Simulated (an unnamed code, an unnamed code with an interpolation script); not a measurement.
# G0W0 band structure of TlInSe2 (I4/mcm), part 3 of 3

Wanted: quasiparticle gap and band widths of TlInSe2 (I4/mcm) over the whole zone.

unnamed code; LDA, Wannier functions and G0W0, plane waves, PAW. Known limits of the many-body steps: not at the basis limit; no spin-orbit coupling.

So far. Step 3 (Wannier functions (In:5s In:5p Se:4p Tl:6s Tl:6p) on …): Near the gap the model misses directly solved bands by 0.4 meV r.m.s. and by 3 meV at most in the window tested. This tests the starting bands, not the corrections carried with them. Step 4 (G0W0 at every point of the mesh: 4×4×4 mesh, 747 empty …): The gap on the mesh goes from 0.43 eV to 1.16 eV, a correction of +0.73 eV.

## (6) LDA+SOC bands, for comparison

The many-body steps leave out spin-orbit coupling, so its effect is taken from a two-component run, with twice the bands.

This step: DFT, LDA with spin-orbit coupling, plane waves, PAW; PAW set soft_1.

File input.yaml:

```yaml
crystal:
  lattice:
    - [-4.032, 4.032, 3.4165]
    - [4.032, -4.032, 3.4165]
    - [4.032, 4.032, -3.4165]
  atoms:
    - { symbol: Tl, position: [0.25, 0.25, 0.0] }
    - { symbol: Tl, position: [0.75, 0.75, 0.0] }
    - { symbol: In, position: [0.75, 0.25, 0.5] }
    - { symbol: In, position: [0.25, 0.75, 0.5] }
    - { symbol: Se, position: [0.674, 0.174, 0.848] }
    - { symbol: Se, position: [0.174, 0.326, 0.5] }
    - { symbol: Se, position: [0.326, 0.826, 0.152] }
    - { symbol: Se, position: [0.826, 0.674, 0.5] }
kpoints:
  mp_grid: { grid: [4, 4, 4] }
  band_path:
    path:
      - [[0.0, 0.0, 0.0], [0.0, 0.0, 0.5], [-0.5, 0.5, 0.5], [0.0, 0.0, 0.0], [0.42949891, 0.42949891, -0.42949891]]
      - [[-0.42949891, 0.57050109, 0.42949891], [-0.5, 0.5, 0.5]]
      - [[0.0, 0.0, 0.5], [0.25, 0.25, 0.25], [0.0, 0.5, 0.0], [0.0, 0.0, 0.0]]
    npoints: 10
hamiltonian:
  xc: lda
  pseudopotentials: { kind: paw_fr, paw: { folder: soft_1 }, xc_functional: pbe }
scf:
  occupations: { method: fermi_dirac, width: 0.02 }
  n_extra_bands: 12
magnetization:
  noncollinear: true
  spin_orbit: true
output:
  eigenvalues: true
  forces: true
  stress: true
```

Started as:

```
$ dft run input.yaml --threads 2 --pin off --max-ram 92160MiB --backend cuda --events-out ev --progress --plain --runs-dir out --devices 1 --max-vram 13GiB
```

Numbers of over 12 decimals in the logs are rounded to 6 here.

Output:

```text
[...]
GPUs: using 1 of 1 available (devices: 1).
[...]
non-collinear run that drives no moment, with spin-orbit: no starting moment large enough to seed its density (crystal.atoms[].spin), no starting occupations that ask for one, no magnetisation constraint and no magnetic field, so the semilocal B_xc is pinned to zero
[...]
GPU FFT provider: cuFFT
GPU libraries: cuBLAS 13.8.2, cuFFT 12.4.0, cuSOLVER 12.3.4
Crystal: 8 atoms, lattice volume = 222.168 Å³
Basis set: ecut = 420 eV, 4367 PW (Γ)
Bands: 128, of which v1, the nominal top of the filled ones, is band 116 counted from 1 (115 counted from 0)
Symmetry: 16 space group operations + 16 with time reversal
[...]
k-points: 13 of 64
Projection manifold: j_resolved (fully-relativistic pseudo-atomic orbitals)
[...]
GPU buffer pool allocated for 91125 grid points (all kernels)
[...]
SCF iter   1: F=—  HF=-54821.972052 eV  |F-HF|=—  |Δ(HF+E_count)|=         —  Δρ=3.73e-2  dr2=5.11e0  dr2_m=0.00e0 (ungated)  ethr=3.10e-3  |M|=0.00e0 ∫|m|=0.00e0 μB  |m|>n=0.0e0 m-floor=0.0e0 τ_xc=0.0e0  β_m=0.30  ⟨swp⟩=5.8  Hψ=3860  notcnv=0  defer=2
[...]
spin=Noncollinear: Resta preconditioning applied to the charge; magnetization (m_x, m_y, m_z) channels mix plain (no charge-response kernel on spin).
[...]
site 3: m = (+0.0000, +0.0000, +0.0000) μB, |m| = 0.0000 μB  (R = 1.08 Å)
  site 4: m = (+0.0000, +0.0000, +0.0000) μB, |m| = 0.0000 μB  (R = 1.08 Å)
  site 5: m = (+0.0000, +0.0000, +0.0000) μB, |m| = 0.0000 μB  (R = 1.08 Å)
  site 6: m = (+0.0000, +0.0000, +0.0000) μB, |m| = 0.0000 μB  (R = 1.08 Å)
  site 7: m = (+0.0000, +0.0000, +0.0000) μB, |m| = 0.0000 μB  (R = 1.08 Å)
Free energy (F): -54819.992144 eV
[...]
Internal energy: -54819.992118 eV  (E = F + TS)
E sigma→0 (E₀):  -54819.992131 eV
Entropy (-TS):   -0.000025 eV (-0.003 meV/atom)
Fermi energy:    7.763130 eV
[...]
--- Forces (eV/Å), atoms counted from 1 ---
  atom   1  Tl    -0.00000000     0.00000000    -0.00000000
  atom   2  Tl     0.00000000     0.00000000     0.00000000
  atom   3  In     0.00000000     0.00000000     0.00000000
  atom   4  In    -0.00000000     0.00000000    -0.00000000
  atom   5  Se    -0.05293440    -0.05293440     0.00000000
  atom   6  Se     0.05293440    -0.05293440    -0.00000000
  atom   7  Se     0.05293440     0.05293440    -0.00000000
  atom   8  Se    -0.05293440     0.05293440     0.00000000
  max |Σ_I F_I| component: 6.94e-18 eV/Å
--- Stress (GPa, compression-positive) ---
       -2.212572      -0.000000      -0.000000
       -0.000000      -2.212572      -0.000000
       -0.000000      -0.000000      -2.466113
  P = ⅓ Tr σ = -2.2971 GPa (-22.971 kbar)
--- Band table (eV; the first three rows and the last of 13) ---
  k-point 0: bands = [... 112 lower, 6.5785, 6.5785, 6.6272, 6.6272, 9.2727, 9.2727, 10.2818, 10.2818, ... 8 higher]
  k-point 1: bands = [... 112 lower, 6.7128, 6.7128, 6.8707, 6.8707, 8.9514, 8.9514, 9.5090, 9.5090, ... 8 higher]
  k-point 2: bands = [... 112 lower, 6.3990, 6.3990, 6.8108, 6.8108, 8.7885, 8.7885, 9.1015, 9.1015, ... 8 higher]
  k-point 12: bands = [... 112 lower, 6.7472, 6.7472, 7.6468, 7.6468, 7.8795, 7.8795, 9.7389, 9.7389, ... 8 higher]
[key lines of the parts left out:]
SCF converged after 9 iterations
Magnetization: |M| = 0.0000 μB,  M = (+0.0000, +0.0000, +0.0000) μB
```

The job ended after 13 s (1 × NVIDIA H100 80GB HBM3 (shared by 6 runs) with 2 threads of AMD EPYC 7R13 (Zen 3), shared host; peak memory 2.6 GiB).

This step gave:

```yaml
pressure: -2.297 GPa
filled_bands: 116
gap: 0.2327 eV
valence_top_at: k = (-0.500, -0.500, -0.500)
conduction_bottom_at: k = (-0.500, -0.500, -0.500)
least_direct_gap: 0.2327 eV
```

The gap stands −0.19 eV against LDA.

## (7) Outcome

```
LDA gap                             : 0.43 eV
G0W0 gap over the zone              : 1.16 eV, direct
least direct G0W0 gap, in the model : 1.16 eV
GW settings                         : 4×4×4 mesh, 747 empty bands, screening to 130 eV, PAW set soft_1 files
known limits                        : not at the basis limit; no spin-orbit coupling
```

The Wannier model follows the LDA bands to under 1 meV r.m.s. near the gap. The G0W0 gap over the zone is 1.16 eV, direct, from M to M; on the mesh alone it is 1.16 eV, nearly the same. The valence width in the model goes from 6.89 eV to 7.07 eV. At the band edge the lightest electron mass is 0.33 m_e at the start and 0.31 m_e in G0W0; the G0W0 masses rest on corrections from the 4×4×4 mesh alone and are rough. LDA+SOC gives a gap of 0.23 eV on the same path, a spin-orbit change of −0.19 eV that can't simply be added, since the bands may invert. Bands and cutoff are finite, so the gap is not at the basis limit. The miss can reach some tenths of an eV and take either sign; the mesh is an error of its own. Beside the filled d shell of In, one-shot G0W0 from a semilocal start often leaves the gap short. Above the frozen window of the model the interpolated levels need not meet the computed ones, even at points of the mesh. Where an edge is built on 6p states of lead, bismuth or thallium, scalar-relativistic gaps usually stand too wide, by a few tenths to over one eV.

[Paths, hosts, dates, memory and timing lines, banners, echoed tables and standing remarks are left out of the program output.]

[Logs are printed without paths, hosts, clocks, repeated set-up lines and the standing remarks that a program may print on its own settings, such as how far it seeks lower states.]

[Runs of the session that timed out or met a known fault of the program may be left out.]

[Hosts, paths, dates, database ids (printed as entryN), source tags and the programs' standing remarks are cut or masked in the printed files.]
